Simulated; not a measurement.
# Cost against accuracy in the optics of SiO2 (Quartz)

Aim: to see which settings the spectrum of SiO2 (Quartz) depends on, and what each costs.

Method: DFT, PBE, plane-wave PAW, default files, scalar-relativistic, independent-particle optical response without local fields.

### Step 1. The structure

The structure is trigonal, space group P3_121 (No. 152). The conventional cell has a = 4.916 Å, b = 4.916 Å, c = 5.409 Å, α = 90.00°, β = 90.00°, γ = 120.00°. Nearest to Si lie 4 O at 1.61 Å. O has 2 Si at 1.61 Å nearest. Farther neighbours and most contacts between anions are not listed.

### Step 2. Spectrum

With the density converged, the vertical transitions are summed over the zone.

File input.yaml:

```yaml
crystal:
  lattice:
    - [4.9158, 0.0, 0.0]
    - [-2.4579, 4.2572076799, 0.0]
    - [0.0, 0.0, 5.4091]
  atoms:
    - { symbol: Si, position: [0.4697, 0.4697, 0.0] }
    - { symbol: Si, position: [0.0, 0.5303, 0.6666666667] }
    - { symbol: Si, position: [0.5303, 0.0, 0.3333333333] }
    - { symbol: O, position: [0.8538, 0.268, 0.4523333333] }
    - { symbol: O, position: [0.732, 0.5858, 0.7856666667] }
    - { symbol: O, position: [0.4142, 0.1462, 0.119] }
    - { symbol: O, position: [0.268, 0.8538, 0.5476666667] }
    - { symbol: O, position: [0.5858, 0.732, 0.2143333333] }
    - { symbol: O, position: [0.1462, 0.4142, 0.881] }
kpoints:
  mp_grid: { grid: [6, 6, 5] }
scf:
  occupations: { method: fixed }
hamiltonian:
  xc: pbe
  pseudopotentials: { kind: paw }
output:
  optics:
    e_range: [0, 14]
    de: 0.05
    sigma: 0.1
    nscf_kmesh: { grid: [6, 6, 4] }
    bands: { spectra_wanted_up_to: 14 }
```

Launch:

```console
$ dft run input.yaml --threads 4 --pin off --max-ram 8192MiB --backend cpu --events-out ev --progress --plain --runs-dir out
```

Numbers of over 12 decimals in the logs are rounded to 6 here.

Log:

```text
[...]
Crystal: 9 atoms, lattice volume = 113.199 Å³
Basis set: ecut = 420 eV, 2209 PW (Γ)
Bands: 33, of which v1, the nominal top of the filled ones, is band 24 counted from 1 (23 counted from 0)
[...]
Space group: P3121 (ITA 152), of the structure as read, at distance tolerance 4.8e-5 Å
k-points: 27 of 180 (time reversal used)
[...]
preconditioner: auto → Resta (q_TF=auto, 2.365 Å⁻¹)  ε∞=3.0  [insulator: Δε(μ)=5.992 eV  Ē_g=17.043 eV  n_scr=22 (ndim 8)  ℏωp=24.2 eV  f_vac=0.113  ε∞_Penn≈3.0]
[...]
SCF 1 converged in 8 iterations: F = -5322.120384 eV  dr2 = 2.70e-12
[...]
SCF converged after 8 iterations
Free energy (F): -5322.120384 eV
[...]
Fermi energy:    2.534947 eV
[...]
(head of the table of spectra)
# eps_inf(xx yy zz) = 2.560171 2.560171 2.573173
# eps_inf_bands = all
# eps_inf_summed_bands(xx yy zz) = 2.440084 2.440084 2.454125
# eps_inf_completed(xx yy zz) = 2.560171 2.560171 2.573173
# k_sum = mesh_cells
# eps2_relative_error = 0.0011
# eps_inf_relative_error = 0.0052
# f_sum_n_eff(xx yy zz) = 25.297035 25.297035 25.347046 of n_electrons = 48.000000
# f_sum_n_eff_momentum_only(xx yy zz) = 27.537831 27.537831 27.606599
# n_bands = 57
# n_bands_set_by = photon_energy
# valid_up_to_ev = 22.458027
# evaluated_top_ev = 44.950000
# all_electron_strengths = true
# band_completion = completed
# lanczos_steps = 7
# wanted_up_to_ev = 14.000000
# change_inside_cells = 0.0003 (estimated)
```

Elapsed: 27 s, on 4 threads of Intel Xeon Platinum 8375C at 2.90GHz (Ice Lake), shared host; peak memory 1.1 GiB; 1.7 min of CPU time.

Numbers from this step:

* electronic dielectric constant ε∞, mean over x, y and z (by symmetry where fewer were run): 2.565
* absorption onset, first axis (α over 10⁴ cm⁻¹, or the direct gap if that lies higher): 7.373 eV
* main peak of Im epsilon, first axis: 10.32 eV
* least direct gap on the mesh: 6.309 eV
* bands summed: 57
* spectra valid up to: 22.46 eV
* program's estimate of the k-sum error in Im epsilon: 0.11 %
* electrons in the f-sum: 25.30

The Im ε has structure finer than the step of the table below, so its rows give means over 0.5 eV, whole bins alone (the curve runs from 0 to 14 eV). Peaks (eV: height): E ∥ x or y 10.30: 3.89, 12.30: 2.79; E ∥ z 9.90: 3.60, 10.90: 3.03, 11.85: 3.35, 12.90: 2.78.

Table of Im ε by photon energy; means over each step:

```tsv
photon energy (eV)	E ∥ x or y	E ∥ z
6.0	3.2e-5	0
6.5	0.00266	7.3e-4
7.0	0.0162	0.00669
7.5	0.186	0.194
8.0	0.586	0.615
8.5	0.868	0.911
9.0	1.33	1.53
9.5	2.44	3.37
10.0	3.22	3.33
10.5	3.55	2.36
11.0	2.92	2.68
11.5	2.36	2.23
12.0	2.52	2.82
12.5	2.59	2.36
13.0	2.27	2.57
13.5	2.29	1.99
```

### Step 3. Scissors of 0.4 eV

A scissors shift moves all empty bands up rigidly, as a cheap stand-in for the quasiparticle correction.

input.yaml, as its differences from that of step 2:

```diff
@@ -27,2 +27,3 @@
     sigma: 0.1
+    scissors: 0.4
     nscf_kmesh: { grid: [6, 6, 4] }
```

Log:

```text
[...]
Crystal: 9 atoms, lattice volume = 113.199 Å³
Basis set: ecut = 420 eV, 2209 PW (Γ)
Bands: 33, of which v1, the nominal top of the filled ones, is band 24 counted from 1 (23 counted from 0)
[...]
k-points: 27 of 180 (time reversal used)
[...]
SCF 1 converged in 8 iterations: F = -5322.120384 eV  dr2 = 2.70e-12
[...]
SCF converged after 8 iterations
Free energy (F): -5322.120384 eV
[...]
Fermi energy:    2.534947 eV
[...]
(head of the table of spectra)
# eps_inf(xx yy zz) = 2.515475 2.515475 2.528098
# eps_inf_bands = all
# eps_inf_summed_bands(xx yy zz) = 2.391546 2.391546 2.405438
# eps_inf_completed(xx yy zz) = 2.515475 2.515475 2.528098
# k_sum = mesh_cells
# eps2_relative_error = 0.0011
# eps_inf_relative_error = 0.0054
# f_sum_n_eff(xx yy zz) = 24.987309 24.987309 25.063804 of n_electrons = 48.000000
# f_sum_n_eff_momentum_only(xx yy zz) = 27.267748 27.267748 27.374439
# n_bands = 56
# n_bands_set_by = photon_energy
# valid_up_to_ev = 22.858027
# evaluated_top_ev = 45.100000
# all_electron_strengths = true
# band_completion = completed
# lanczos_steps = 7
# wanted_up_to_ev = 14.000000
# change_inside_cells = 0.0003 (estimated)
```

Wall time 27 s (4 threads); peak memory 1.1 GiB; 1.8 min of CPU time.

Read-outs, printed or worked out from the files:

- electronic dielectric constant ε∞, mean over x, y and z (by symmetry where fewer were run): 2.520
- absorption onset, first axis (α over 10⁴ cm⁻¹, or the direct gap if that lies higher): 7.763 eV
- main peak of Im epsilon, first axis: 10.72 eV
- least direct gap on the mesh: 6.709 eV
- bands summed: 56
- spectra valid up to: 22.86 eV
- electrons in the f-sum: 24.99

The runs together, line E ∥ x or y. The Im ε, E ∥ x or y by photon energy; read off at these points:

```tsv
photon energy (eV)	base run	scissors of 0.4 eV
6.250	3.5e-4	0
6.500	0.00270	0
6.750	0.00498	0.00136
7.000	0.0141	0.00346
7.250	0.0340	0.00656
7.500	0.151	0.0226
7.750	0.429	0.0450
8.000	0.589	0.286
8.250	0.729	0.499
8.500	0.863	0.646
8.750	1.03	0.779
9.000	1.29	0.925
9.250	1.87	1.11
9.500	2.46	1.44
9.750	2.79	2.20
10.000	3.25	2.70
10.250	3.78	2.84
10.300	3.89	2.91
10.500	3.44	3.49
10.700	3.33	3.89
10.750	3.27	3.88
11.000	2.97	3.36
11.250	2.44	3.30
11.500	2.38	2.61
11.750	2.21	2.40
12.000	2.67	2.33
12.250	2.75	2.29
12.300	2.79	2.42
12.500	2.57	2.64
12.750	2.48	2.74
13.000	2.22	2.46
13.250	2.12	2.46
13.500	2.38	2.15
13.750	2.30	2.14
14.000	2.09	2.42
```

ε∞ goes from 2.56 to 2.52, the least direct gap goes from 6.31 to 6.71 eV, the onset goes from 7.37 to 7.76 eV and the main peak goes from 10.3 to 10.7 eV, at about the same cost.

### Step 4. Scissors of 0.8 eV

The gap is opened by hand; the transitions move up and the static response falls.

input.yaml, as its differences from that of step 3:

```diff
@@ -27,3 +27,3 @@
     sigma: 0.1
-    scissors: 0.4
+    scissors: 0.8
     nscf_kmesh: { grid: [6, 6, 4] }
```

Log:

```text
[...]
Crystal: 9 atoms, lattice volume = 113.199 Å³
Basis set: ecut = 420 eV, 2209 PW (Γ)
Bands: 33, of which v1, the nominal top of the filled ones, is band 24 counted from 1 (23 counted from 0)
[...]
k-points: 27 of 180 (time reversal used)
[...]
SCF 1 converged in 8 iterations: F = -5322.120384 eV  dr2 = 2.70e-12
[...]
SCF converged after 8 iterations
Free energy (F): -5322.120384 eV
[...]
Fermi energy:    2.534947 eV
[...]
(head of the table of spectra)
# eps_inf(xx yy zz) = 2.473890 2.473890 2.485662
# eps_inf_bands = all
# eps_inf_summed_bands(xx yy zz) = 2.345423 2.345423 2.358995
# eps_inf_completed(xx yy zz) = 2.473890 2.473890 2.485662
# k_sum = mesh_cells
# eps2_relative_error = 0.0011
# eps_inf_relative_error = 0.0046
# f_sum_n_eff(xx yy zz) = 24.663924 24.663924 24.752875 of n_electrons = 48.000000
# f_sum_n_eff_momentum_only(xx yy zz) = 26.986149 26.986149 27.111016
# n_bands = 55
# n_bands_set_by = photon_energy
# valid_up_to_ev = 22.976143
# evaluated_top_ev = 44.700000
# all_electron_strengths = true
# band_completion = completed
# lanczos_steps = 8
# wanted_up_to_ev = 14.000000
# change_inside_cells = 0.0004 (estimated)
```

Wall time 27 s (4 threads); peak memory 1.1 GiB; 1.8 min of CPU time.

Read-outs, printed or worked out from the files:

* electronic dielectric constant ε∞, mean over x, y and z (by symmetry where fewer were run): 2.478
* absorption onset, first axis (α over 10⁴ cm⁻¹, or the direct gap if that lies higher): 8.155 eV
* main peak of Im epsilon, first axis: 11.12 eV
* least direct gap on the mesh: 7.109 eV
* bands summed: 55
* spectra valid up to: 22.98 eV
* electrons in the f-sum: 24.66

The runs together, line E ∥ x or y. The Im ε, E ∥ x or y by photon energy; read off at these points:

```tsv
photon energy (eV)	base run	scissors of 0.8 eV
6.250	3.5e-4	0
6.500	0.00270	0
6.750	0.00498	0
7.000	0.0141	1.1e-4
7.250	0.0340	0.00232
7.500	0.151	0.00440
7.750	0.429	0.0104
8.000	0.589	0.0303
8.250	0.729	0.0939
8.500	0.863	0.388
8.750	1.03	0.560
9.000	1.29	0.702
9.250	1.87	0.833
9.500	2.46	0.991
9.750	2.79	1.22
10.000	3.25	1.66
10.250	3.78	2.33
10.300	3.89	2.46
10.500	3.44	2.75
10.750	3.27	3.06
11.000	2.97	3.64
11.100	2.61	3.89
11.250	2.44	3.59
11.500	2.38	3.33
11.750	2.21	3.15
12.000	2.67	2.47
12.250	2.75	2.40
12.300	2.79	2.38
12.500	2.57	2.25
12.750	2.48	2.56
13.000	2.22	2.65
13.250	2.12	2.61
13.500	2.38	2.44
13.750	2.30	2.27
14.000	2.09	2.12
```

ε∞ goes from 2.56 to 2.48, the least direct gap goes from 6.31 to 7.11 eV, the onset goes from 7.37 to 8.16 eV and the main peak goes from 10.3 to 11.1 eV, at about the same cost.

### Step 5. Scissors of 1.2 eV

input.yaml, as its differences from that of step 4:

```diff
@@ -27,3 +27,3 @@
     sigma: 0.1
-    scissors: 0.8
+    scissors: 1.2
     nscf_kmesh: { grid: [6, 6, 4] }
```

Log:

```text
[...]
Crystal: 9 atoms, lattice volume = 113.199 Å³
Basis set: ecut = 420 eV, 2209 PW (Γ)
Bands: 33, of which v1, the nominal top of the filled ones, is band 24 counted from 1 (23 counted from 0)
[...]
k-points: 27 of 180 (time reversal used)
[...]
SCF 1 converged in 8 iterations: F = -5322.120384 eV  dr2 = 2.70e-12
[...]
SCF converged after 8 iterations
Free energy (F): -5322.120384 eV
[...]
Fermi energy:    2.534947 eV
[...]
(head of the table of spectra)
# eps_inf(xx yy zz) = 2.434362 2.434362 2.445669
# eps_inf_bands = all
# eps_inf_summed_bands(xx yy zz) = 2.294335 2.294335 2.310017
# eps_inf_completed(xx yy zz) = 2.434362 2.434362 2.445669
# k_sum = mesh_cells
# eps2_relative_error = 0.0012
# eps_inf_relative_error = 0.0049
# f_sum_n_eff(xx yy zz) = 23.943353 23.943353 24.169507 of n_electrons = 48.000000
# f_sum_n_eff_momentum_only(xx yy zz) = 26.353891 26.353891 26.622743
# n_bands = 53
# n_bands_set_by = photon_energy
# valid_up_to_ev = 22.493650
# evaluated_top_ev = 43.750000
# all_electron_strengths = true
# band_completion = completed
# lanczos_steps = 8
# wanted_up_to_ev = 14.000000
# change_inside_cells = 0.0004 (estimated)
```

The job ended after 25 s (4 threads; peak memory 1.1 GiB; 100 s of CPU time).

This step gave:

| Property | Result |
| --- | --- |
| electronic dielectric constant ε∞, mean over x, y and z (by symmetry where fewer were run) | 2.438 |
| absorption onset, first axis (α over 10⁴ cm⁻¹, or the direct gap if that lies higher) | 8.545 eV |
| main peak of Im epsilon, first axis | 11.52 eV |
| least direct gap on the mesh | 7.509 eV |
| bands summed | 53 |
| spectra valid up to | 22.49 eV |
| program's estimate of the k-sum error in Im epsilon | 0.12 % |
| electrons in the f-sum | 23.94 |

The runs together, line E ∥ x or y. Im ε, E ∥ x or y against photon energy; read off at these points:

```tsv
photon energy (eV)	base run	scissors of 1.2 eV
6.00	0	0
6.50	0.00270	0
7.00	0.0141	0
7.50	0.151	8.0e-4
8.00	0.589	0.00567
8.50	0.863	0.0382
9.00	1.29	0.466
9.50	2.46	0.754
10.00	3.25	1.06
10.30	3.89	1.44
10.50	3.44	2.07
11.00	2.97	2.81
11.50	2.38	3.89
12.00	2.67	3.27
12.30	2.79	2.61
12.50	2.57	2.42
13.00	2.22	2.21
13.50	2.38	2.79
14.00	2.09	2.51
```

ε∞ goes from 2.56 to 2.44, the least direct gap goes from 6.31 to 7.51 eV, the onset goes from 7.37 to 8.54 eV and the main peak goes from 10.3 to 11.5 eV, at about the same cost.

### Step 6. Scissors of 1.6 eV

input.yaml, as its differences from that of step 5:

```diff
@@ -27,3 +27,3 @@
     sigma: 0.1
-    scissors: 1.2
+    scissors: 1.6
     nscf_kmesh: { grid: [6, 6, 4] }
```

Log:

```text
[...]
Crystal: 9 atoms, lattice volume = 113.199 Å³
Basis set: ecut = 420 eV, 2209 PW (Γ)
Bands: 33, of which v1, the nominal top of the filled ones, is band 24 counted from 1 (23 counted from 0)
[...]
k-points: 27 of 180 (time reversal used)
[...]
SCF 1 converged in 8 iterations: F = -5322.120384 eV  dr2 = 2.70e-12
[...]
SCF converged after 8 iterations
Free energy (F): -5322.120384 eV
[...]
Fermi energy:    2.534947 eV
[...]
(head of the table of spectra)
# eps_inf(xx yy zz) = 2.397121 2.397121 2.407971
# eps_inf_bands = all
# eps_inf_summed_bands(xx yy zz) = 2.251199 2.251199 2.267508
# eps_inf_completed(xx yy zz) = 2.397121 2.397121 2.407971
# k_sum = mesh_cells
# eps2_relative_error = 0.0012
# eps_inf_relative_error = 0.0051
# f_sum_n_eff(xx yy zz) = 23.551308 23.551308 23.831363 of n_electrons = 48.000000
# f_sum_n_eff_momentum_only(xx yy zz) = 26.017126 26.017126 26.324844
# n_bands = 52
# n_bands_set_by = photon_energy
# valid_up_to_ev = 22.264592
# evaluated_top_ev = 43.550000
# all_electron_strengths = true
# band_completion = completed
# lanczos_steps = 8
# wanted_up_to_ev = 14.000000
# change_inside_cells = 0.0003 (estimated)
```

Wall time 24 s (4 threads); peak memory 1.1 GiB; 95 s of CPU time.

Numbers from this step:

```
electronic dielectric constant ε∞, mean over x, y and z (by symmetry where fewer were run) : 2.401
absorption onset, first axis (α over 10⁴ cm⁻¹, or the direct gap if that lies higher)      : 8.929 eV
main peak of Im epsilon, first axis                                                        : 11.92 eV
least direct gap on the mesh                                                               : 7.909 eV
bands summed                                                                               : 52
spectra valid up to                                                                        : 22.26 eV
electrons in the f-sum                                                                     : 23.55
```

The runs together, line E ∥ x or y. Im ε, E ∥ x or y against photon energy; read off at these points:

```tsv
photon energy (eV)	base run	scissors of 1.6 eV
6.00	0	0
6.50	0.00270	0
7.00	0.0141	0
7.50	0.151	0
8.00	0.589	0.00189
8.50	0.863	0.00798
9.00	1.29	0.0601
9.50	2.46	0.530
10.00	3.25	0.806
10.30	3.89	0.991
10.50	3.44	1.16
11.00	2.97	2.26
11.50	2.38	2.91
11.90	2.42	3.89
12.00	2.67	3.76
12.30	2.79	3.33
12.50	2.57	3.26
13.00	2.22	2.40
13.50	2.38	2.42
14.00	2.09	2.67
```

ε∞ goes from 2.56 to 2.40, the least direct gap goes from 6.31 to 7.91 eV, the onset goes from 7.37 to 8.93 eV and the main peak goes from 10.3 to 11.9 eV, at about the same cost.

### Step 7. Scissors of 2 eV

input.yaml, as its differences from that of step 6:

```diff
@@ -27,3 +27,3 @@
     sigma: 0.1
-    scissors: 1.6
+    scissors: 2.0
     nscf_kmesh: { grid: [6, 6, 4] }
```

Log:

```text
[...]
Crystal: 9 atoms, lattice volume = 113.199 Å³
Basis set: ecut = 420 eV, 2209 PW (Γ)
Bands: 33, of which v1, the nominal top of the filled ones, is band 24 counted from 1 (23 counted from 0)
[...]
k-points: 27 of 180 (time reversal used)
[...]
SCF 1 converged in 8 iterations: F = -5322.120384 eV  dr2 = 2.70e-12
[...]
SCF converged after 8 iterations
Free energy (F): -5322.120384 eV
[...]
Fermi energy:    2.534947 eV
[...]
(head of the table of spectra)
# eps_inf(xx yy zz) = 2.362185 2.362185 2.372978
# eps_inf_bands = all
# eps_inf_summed_bands(xx yy zz) = 2.209902 2.209902 2.226203
# eps_inf_completed(xx yy zz) = 2.362185 2.362185 2.372978
# k_sum = mesh_cells
# eps2_relative_error = 0.0012
# eps_inf_relative_error = 0.0051
# f_sum_n_eff(xx yy zz) = 23.157695 23.157695 23.460059 of n_electrons = 48.000000
# f_sum_n_eff_momentum_only(xx yy zz) = 25.684248 25.684248 26.001481
# n_bands = 51
# n_bands_set_by = photon_energy
# valid_up_to_ev = 22.205695
# evaluated_top_ev = 43.600000
# all_electron_strengths = true
# band_completion = completed
# lanczos_steps = 8
# wanted_up_to_ev = 14.000000
# change_inside_cells = 0.0003 (estimated)
```

Wall time 24 s (4 threads); peak memory 1.1 GiB.

This step gave:

- electronic dielectric constant ε∞, mean over x, y and z (by symmetry where fewer were run): 2.366
- absorption onset, first axis (α over 10⁴ cm⁻¹, or the direct gap if that lies higher): 9.315 eV
- main peak of Im epsilon, first axis: 12.32 eV
- least direct gap on the mesh: 8.309 eV
- bands summed: 51
- spectra valid up to: 22.21 eV
- electrons in the f-sum: 23.16

The runs together, line E ∥ x or y. The Im ε, E ∥ x or y by photon energy; read off at these points:

```tsv
photon energy (eV)	base run	scissors of 2 eV
6.00	0	0
6.50	0.00270	0
7.00	0.0141	0
7.50	0.151	0
8.00	0.589	0
8.50	0.863	0.00270
9.00	1.29	0.0141
9.50	2.46	0.151
10.00	3.25	0.589
10.30	3.89	0.754
10.50	3.44	0.863
11.00	2.97	1.29
11.50	2.38	2.46
12.00	2.67	3.25
12.30	2.79	3.89
12.50	2.57	3.44
13.00	2.22	2.97
13.50	2.38	2.38
14.00	2.09	2.67
```

ε∞ goes from 2.56 to 2.37, the least direct gap goes from 6.31 to 8.31 eV, the onset goes from 7.37 to 9.31 eV and the main peak goes from 10.3 to 12.3 eV, at about the same cost.

### Step 8. The ladder

Times are for 4 threads of Intel Xeon Platinum 8375C at 2.90GHz (Ice Lake), shared host. The runs compared:

```tsv
no.	run	least direct gap on the mesh (eV)	absorption onset, first axis (α over 10⁴ cm⁻¹, or the direct gap if that lies higher) (eV)	electronic dielectric constant ε∞, mean over x, y and z (by symmetry where fewer were run)	main peak of Im epsilon, first axis (eV)	time	memory (GiB)
1	spectrum	6.309	7.373	2.565	10.32	27 s	1.1
2	scissors of 0.4 eV	6.709	7.763	2.520	10.72	27 s	1.1
3	scissors of 0.8 eV	7.109	8.155	2.478	11.12	27 s	1.1
4	scissors of 1.2 eV	7.509	8.545	2.438	11.52	25 s	1.1
5	scissors of 1.6 eV	7.909	8.929	2.401	11.92	24 s	1.1
6	scissors of 2 eV	8.309	9.315	2.366	12.32	24 s	1.1
```

### Step 9. Results

| Quantity | Value |
| --- | --- |
| electronic dielectric constant ε∞, mean over x, y and z (by symmetry where fewer were run) (independent particles) | 2.56 |
| absorption onset, first axis (α over 10⁴ cm⁻¹, or the direct gap if that lies higher) | 7.37 eV |
| main peak of Im epsilon, first axis | 10.3 eV |

**Reading.** ε∞ moves most in “scissors of 2 eV” (-8 %), “scissors of 1.6 eV” (-6 %) and “scissors of 1.2 eV” (-5 %). The absorption coefficient passes 10⁴ cm⁻¹ only at 7.37 eV, 1.06 eV above the least direct gap: the lowest transitions are weak or forbidden for this polarisation, or few states take part. Across the runs of step 8 the least direct gap on the mesh runs from 6.31 eV (spectrum) to 8.31 eV (scissors of 2 eV). Excitons and phonon-assisted transitions are missing, and so are local fields; PBE gaps are as a rule too small, which pulls the onset down and ε∞ up. In the base run ε includes the program's bounded estimate of what the bands above those summed add.

[Logs are printed without paths, hosts, clocks, repeated set-up lines and the standing remarks that a program may print on its own settings, such as how far it seeks lower states.]

[Hosts, paths, dates, database ids (printed as entryN), source tags and the programs' standing remarks are cut or masked in the printed files.]
